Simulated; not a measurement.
# AlN (P6_3mc): O_N, q = 0, part 3 of 3

One charge state (0) of a substitutional impurity in AlN (P6_3mc), run in a cell of 72 host atoms with 1 N taken out and 1 O put in.

Plane-wave PAW DFT, r2SCAN and HSE06; relaxation and single points of a defect supercell.

So far: Set-up; Geometry, r2SCAN; Relaxing the atoms, HSE06.

### 4. Single point on the relaxed structure

Level of this step: plane-wave PAW DFT, HSE06; single point of a supercell; PAW set soft_1.

This run also reports how far each state near the gap is spread, and the spin density at the nuclei.

Input file q0_M1.hyb/input.yaml:

```yaml
crystal:
  checkpoint: "../q0_M1.hrelax.run"
  host: checkpoint
basis:
  ecutwfc: 420
  xc_grid: 2
hamiltonian:
  xc: hse06
  pseudopotentials: { kind: paw, paw: { folder: soft_1 } }
kpoints:
  mp_grid: { grid: [1, 1, 1], shift: [0.25, 0.25, 0.25] }
magnetization:
  spin_polarized: true
  initial_magnetization: 1
  spin_locking: { lock_magnetization: hard }
scf:
  occupations: { method: fixed }
  max_iter: 100
output:
  forces: true
  charged_corrections:
    epsilon: [4.49, 4.49, 4.72]
    static_epsilon: [8.15, 8.15, 9.65]
    defect_position: [0.555556, 0.444444, 0.440398]
  eigenvalues: true
  eigenstates: { localisation: true }
  populations: true
  efg: {}
  write_density: true
  write_potential: true
  volumetric_format: npy
checkpoint:
  read: "../q0_M1.hrelax.run"
  write: "../q0_M1.hyb.run"
  compress: false
  write_wavefunctions: false
  write_every: 100000
```

Run with:

```sh
$ dft run input.yaml --threads 8 --pin off --max-ram 18841MiB --backend cpu --events-out ev --progress --plain --runs-dir out
```

Numbers of over 12 decimals in the logs are rounded to 6 here.

The program printed:

```text
[...]
Crystal: 72 atoms, lattice volume = 748.907 Å³
Basis set: ecut = 420 eV, 14685 PW (Γ), exchange–correlation on 128×128×144 points (8 copies of the dense FFT grid, shifted against one another)
Bands: 217, of which v1, the nominal top of the filled ones, is band 145 counted from 1 (144 counted from 0)
Symmetry: 1 space group operations
k-points: 1
[...]
Stability of the state it starts from, as read at its close in the collinear treatment: not read, because the functional holds exact exchange (a hybrid, or Hartree-Fock), whose exchange loop this test does not read (fock_operator); its run was given moments
[...]
Frozen-core exchange: fock
[...]
atom  58  Al V_zz =    +2.820378   η = 0.4785   by run symmetry: not_imposed
[...]
atom  64  N  V_zz =    +0.508681   η = 0.6613   by run symmetry: not_imposed
[...]
--- Band table (eV) ---
[...]
--- Löwdin populations: 72 sites ---
  site symbol       q [e]    m [muB]
     0     Al      1.8819     0.0003
     1     Al      1.9253     0.0561
  [... 23 atoms left out ...]
    25     Al      1.9958     0.2252
    26      N      6.0301     0.0006
    27      N      6.0497     0.0004
  [... 4 atoms left out ...]
    32     Al      1.8360     0.0069
    33     Al      1.9990     0.2302
    34      O      6.8057     0.0901
    35      N      6.0496     0.0007
  [... 6 atoms left out ...]
    42      N      6.0300     0.0004
  [... 14 atoms left out ...]
    57     Al      1.8375     0.0079
  [... 5 atoms left out ...]
    63      N      6.0383     0.0015
  [... 8 atoms left out ...]
  spilling = 0.008472 (of n_electrons = 289.000000)
[key lines of the parts left out:]
Magnetization: 1.0000 μB (145.0000 up, 144.0000 down)
Free energy (F): -33471.334723 eV
Fermi energy:    10.552645 (↑ 10.552645, ↓ 6.003031) eV
```

Wall time 2.1 min (8 threads of Arm Neoverse V1, shared host); peak memory 2.8 GiB.

States next to the filling edge at the first k-point, on the run's own zero (eigenstates.tsv). The participation number counts the atoms that a state is spread over, of 72; bands count from 0.

| spin | band | energy (eV) | occupation | participation | largest share on | share |
| --- | --- | --- | --- | --- | --- | --- |
| down | 138 | 5.609 | 1.00 | 40.8 | N39 | 0.05 |
| down | 139 | 5.649 | 1.00 | 40.8 | N40 | 0.05 |
| down | 140 | 5.800 | 1.00 | 42.0 | N39 | 0.04 |
| down | 141 | 5.836 | 1.00 | 39.0 | N51 | 0.05 |
| down | 142 | 5.890 | 1.00 | 36.0 | N15 | 0.05 |
| down | 143 | 6.003 | 1.00 | 41.8 | N27 | 0.04 |
| down | 144 | 12.471 | 0.00 | 22.8 | O35 | 0.11 |
| down | 145 | 12.882 | 0.00 | 67.2 | Al34 | 0.03 |
| down | 146 | 12.938 | 0.00 | 64.6 | Al26 | 0.02 |
| down | 147 | 13.080 | 0.00 | 67.3 | Al22 | 0.02 |
| down | 148 | 13.193 | 0.00 | 64.5 | Al25 | 0.03 |
| up | 139 | 5.637 | 1.00 | 40.7 | N63 | 0.05 |
| up | 140 | 5.785 | 1.00 | 41.3 | N39 | 0.05 |
| up | 141 | 5.824 | 1.00 | 39.3 | N51 | 0.05 |
| up | 142 | 5.878 | 1.00 | 36.1 | N15 | 0.05 |
| up | 143 | 5.993 | 1.00 | 41.2 | N51 | 0.04 |
| up | 144 | 10.553 | 1.00 | 9.5 | Al34 | 0.19 |
| up | 145 | 12.703 | 0.00 | 51.3 | Al34 | 0.05 |
| up | 146 | 12.899 | 0.00 | 67.7 | Al1 | 0.02 |
| up | 147 | 13.030 | 0.00 | 67.7 | O35 | 0.03 |
| up | 148 | 13.115 | 0.00 | 63.8 | Al22 | 0.03 |
| up | 149 | 13.194 | 0.00 | 65.0 | Al54 | 0.03 |

Under HSE06 at one point at (¼, ¼, ¼), the highest filled state is spin up, spread over 10 of 72 atoms, and the lowest empty one, 1.92 eV above it, is spin down, spread over 23 of 72 atoms.

Löwdin populations of the atoms near the centre, and their excess over far atoms of the same element, which can also hold differences between inequivalent host sites (the log counts sites from 0):

| atom | distance from the centre (Å) | electrons | excess |
| --- | --- | --- | --- |
| O35 | 0.24 | 6.806 | - |
| Al34 | 1.87 | 1.999 | 0.113 |
| Al26 | 1.87 | 1.996 | 0.110 |
| Al58 | 1.96 | 1.837 | -0.049 |
| Al33 | 2.02 | 1.836 | -0.050 |
| N64 | 3.03 | 6.038 | -0.009 |
| N43 | 3.05 | 6.030 | -0.017 |
| N27 | 3.05 | 6.030 | -0.017 |

The largest moments in the atoms' spheres: O35 0.08, N3 0.04, N11 0.04, N40 0.04, N32 0.04, Al34 0.03 μB.

Contact couplings A = (2/3) μ0 ge μB gN μN ρs / (2S h), for each element's most abundant magnetic isotope:

| atom | isotope | distance from the centre (Å) | contact spin density (e/Å³) | A (MHz) |
| --- | --- | --- | --- | --- |
| O35 | 17O | 0.24 | 2.47 | -222.3 |
| Al34 | 27Al | 1.87 | 1.22 | 210.5 |
| Al26 | 27Al | 1.87 | 1.09 | 188.4 |
| N11 | 14N | 3.15 | 0.605 | 29.0 |
| N32 | 14N | 3.13 | 0.605 | 28.9 |
| N40 | 14N | 3.13 | 0.601 | 28.8 |
| Al29 | 27Al | 4.40 | 0.145 | 25.1 |
| N3 | 14N | 3.16 | 0.503 | 24.1 |
| Al45 | 27Al | 4.39 | 0.138 | 23.9 |
| Al10 | 27Al | 4.78 | 0.123 | 21.3 |

Spin density in the ac plane at fractional y = 0.444, through the centre, with atoms of Al and N and O within 0.45 Å of it.

Values in units of 1e-2 e/Å³, 13 rows by 16 columns, each cell a mean:
```
 0.0  0.0  0.0  0.0  0.0  0.0  0.0  0.0  0.0  0.0  0.0  0.0  0.0  0.0  0.1  0.0
 0.0  0.0  0.0  0.0  0.0  0.0  0.0  0.0  0.0  0.0  0.0  0.0  0.0  0.0  0.0  0.0
 0.0  0.0  0.0  0.0  0.0  0.0  0.0  0.0  0.0  0.0  0.0  0.0  0.0  0.0  0.0  0.0
 0.0  0.0  0.0  0.0  0.0  0.0  0.1  0.0  0.0  0.0  0.0  0.0  0.0  0.0  0.0  0.0
 0.0  0.0  0.0  0.0  0.0  0.2  0.8  1.5  1.5  0.7  0.1  0.0  0.0  0.0  0.0  0.0
 0.0  0.0  0.0  0.0  0.1  3.1  8.5  8.7  3.7  0.8  0.2  0.1  0.0  0.0  0.0  0.0
 0.1  0.2  0.1  2.1  2.1  2.2  8.4  5.9  3.0  4.8  0.0  0.1  0.1  0.1  0.1  0.1
 0.2  0.8  1.3  2.2  3.9  0.2  1.4  0.4  9.6 10.0  0.5  0.4  0.1  0.2  0.3  0.1
 0.1  0.4  0.5  0.0  0.0  0.0  0.1  0.0  0.0  0.4  0.9  0.4  0.1  0.0  0.0  0.0
 0.0  0.0  0.1  0.0  0.0  0.0  0.0  0.0  0.0  0.1  0.2  0.0  0.0  0.0  0.0  0.0
 0.0  0.0  0.0  0.0  0.0  0.0  0.0  0.0  0.0  0.0  0.0  0.0  0.0  0.0  0.0  0.0
 0.0  0.0  0.0  0.0  0.0  0.0  0.0  0.0  0.0  0.0  0.0  0.0  0.0  0.0  0.0  0.0
 0.0  0.0  0.0  0.0  0.0  0.0  0.0  0.0  0.0  0.0  0.0  0.0  0.0  0.0  0.0  0.0
```
Columns run along a (9.3 Å), rows up along c (10.0 Å). Atoms in or near the plane, at fractional coordinates: Al at (0.22, 0.25), N at (0.22, 0.44), Al at (0.22, 0.75), N at (0.22, 0.94), Al at (0.56, 0.24), O at (0.58, 0.42), Al at (0.55, 0.75), N at (0.56, 0.94), Al at (0.89, 0.25), N at (0.89, 0.44), Al at (0.89, 0.75), N at (0.89, 0.94).

Valence density in the ac plane at fractional y = 0.444, through the centre, with atoms of Al and N and O within 0.45 Å of it. It is the smooth field of the valence electrons, not physical close to the nuclei.

Ten steps, logarithmic in the rise over the least value, from '_' (0.1 e/Å³) to '@' (7.1 e/Å³), each cell a mean:
```
--::::==**%%%%##==::::--++##%%%%**==::::--**##%%##++
--::::==##%%%%##==::..--++##%%%%**==::::--**%%%%##++
::....--++####++--....::==**##**++--....::++**##**==
..__..::--====--::..__..::======--..____..--==++==--
........::::::::::......::::::::::........::::::::::
------::..____..::------::______::::----::::______::
======--::____::--====----..____::--====--::..__..--
======--::....::----==----::....::--====--::....::--
------::........::::--::::......::::----::::......::
..::::............::::::::....__....::::............
........::::::::::::::::::................::::::::::
::..::--==++++==--::::::::--====--::....::==++++++==
--::::==**%%##**==--::::--**%%%%**==::::--**##%%##++
--::::++##%%%%##==::..::==##@@@@%%++::::--**%%%%##++
::..::==**####++--..__..--**%%%%##==....::++**##**==
..__..::==++++--::..____::==++++==::..__..--======--
......::::::::::..........::::::::........::::::::::
::----::..____..::------::..____..::::--::::______::
--====--::____::--======--..____::--====--::..__..--
--====--::....::--======--::__..::--====--::......--
------::........::------::......::::----::::......::
..::::............::::::............::::............
......::::::::::::......::::--::::........::::::::::
::..::--==++++++--::..::--++**++==--....::==++++++==
```
Columns run along a (9.3 Å), rows up along c (10.0 Å). Atoms in or near the plane, at fractional coordinates: Al at (0.22, 0.25), N at (0.22, 0.44), Al at (0.22, 0.75), N at (0.22, 0.94), Al at (0.56, 0.24), O at (0.58, 0.42), Al at (0.55, 0.75), N at (0.56, 0.94), Al at (0.89, 0.25), N at (0.89, 0.44), Al at (0.89, 0.75), N at (0.89, 0.94).

Electrostatic potential energy in the ac plane at fractional y = 0.444, through the centre, with atoms of Al and N and O within 0.45 Å of it. With pseudopotentials it is smooth inside the atoms' cores, unlike the true potential.

Ten even steps from '_' (-32 eV) to '@' (11 eV), each cell a mean:
```
%%####%%==____==%%####%%%%::____**%%####%%**..__::##
@@%%@@%%==____--%%@@%%@@%%::____++@@%%%%@@**____..##
@@@@@@@@##----##@@@@@@@@@@**--==%%@@@@@@@@%%==--++@@
@@@@@@@@%%####%%@@@@@@@@@@######%%@@@@@@@@%%######@@
@@@@@@%%**####**##@@@@@@##**##****%%@@@@%%****##**##
%%@@@@##**@@@@##**@@@@%%**%%@@@@**##@@@@%%**@@@@%%**
%%@@@@##**%%%%**##@@@@%%**##@@%%**%%@@@@%%**%%@@##**
@@@@@@%%##******%%@@@@@@%%******##@@@@@@@@##******%%
@@@@@@@@@@%%%%@@@@@@@@@@@@%%%%%%@@@@@@@@@@@@%%%%%%@@
@@@@@@@@@@@@@@@@@@@@@@@@@@@@@@@@@@@@@@@@@@@@@@@@@@@@
%%%%%%@@@@@@@@@@%%##**##%%@@@@@@@@%%%%%%%%@@@@@@@@@@
##**##%%@@####%%%%**++**%%@@@@@@@@%%####%%@@####%%@@
%%####%%==____++%%****##%%##::::++%%####%%**..__::##
@@%%@@%%--____==%%%%%%%%%%==____::%%%%%%@@**____..##
@@@@@@@@**::--##@@@@@@@@@@**....==@@@@@@@@%%==--++@@
@@@@@@@@%%####%%@@@@@@@@@@%%****%%@@@@@@@@%%######%%
@@@@@@%%**####**##@@@@@@##********%%@@@@%%****##****
%%@@@@##**@@@@##**@@@@%%**##@@@@**##@@@@%%**@@@@%%**
%%@@@@##**@@@@**##@@@@%%**##@@@@**##@@@@%%**%%@@##**
@@@@@@%%********%%@@@@@@##********%%@@@@@@##******##
@@@@@@@@@@%%%%%%@@@@@@@@@@%%####%%@@@@@@@@@@%%%%%%@@
@@@@@@@@@@@@@@@@@@@@@@@@@@@@@@@@@@@@@@@@@@@@@@@@@@@@
%%%%%%@@@@@@@@@@@@%%%%%%@@@@@@@@@@%%%%%%%%@@@@@@@@@@
##**##%%%%####%%%%##**##%%%%**##@@%%##**%%@@%%##%%@@
```
Columns run along a (9.3 Å; values clipped at the 3rd and 97th percentile), rows up along c (10.0 Å). Atoms in or near the plane, at fractional coordinates: Al at (0.22, 0.25), N at (0.22, 0.44), Al at (0.22, 0.75), N at (0.22, 0.94), Al at (0.56, 0.24), O at (0.58, 0.42), Al at (0.55, 0.75), N at (0.56, 0.94), Al at (0.89, 0.25), N at (0.89, 0.44), Al at (0.89, 0.75), N at (0.89, 0.94).

### 5. Summary of results

| Item | Value |
| --- | --- |
| charge | 0 |
| total moment | 1.00 μB, locked in the input |
| energy gained in the first finished relaxation of this state as set up | 2.63 eV, from the randomly displaced start |
| largest displacement from the ideal sites (HSE06) | 0.24 Å, counted against the far atoms |
| neighbours of O35 (HSE06) | Al 1.85, Al 1.86, Al 2.03, Al 2.03, N 2.87, N 2.96, N 2.96, N 2.99, N 3.00 Å |
| move of O35 off its site | 0.24 Å |
| highest filled state at the first k-point | spin up, spread over 10 of 72 atoms |
| lowest empty state at the first k-point | 1.92 eV above it, spin down, spread over 23 of 72 atoms |
| largest moment in an atom's sphere | 0.08 μB on O35, 0.2 Å from the centre |
| largest contact hyperfine coupling | -222 MHz (17O, O35) |

At charge 0 the cell relaxes by 2.63 eV from its start (a figure that depends in part on that start) in its first finished relaxation; after the last one (HSE06) atoms stand up to 0.24 Å from the ideal sites; at the first k-point the highest filled state is spread over 10 of 72 atoms and the lowest empty one lies 1.92 eV above it. The energy fell by 2.633 eV from the randomly displaced start; against the sites as typed, O35 ends farthest off, by 0.24 Å, once the mean shift is taken out. What this leaves open: one k-point off the zone centre stands for the whole zone.

[Logs are printed without paths, hosts, clocks, repeated set-up lines and the standing remarks that a program may print on its own settings, such as how far it seeks lower states.]

[Hosts, paths, dates, database ids (printed as entryN), source tags and the programs' standing remarks are cut or masked in the printed files.]

[A defect's name tells the site on which it was built; relaxed atoms can leave that site.]

[For some hosts the program warned that the k-mesh of the response run may be too coarse for force constants and the static dielectric constant; such warnings are not shown here.]
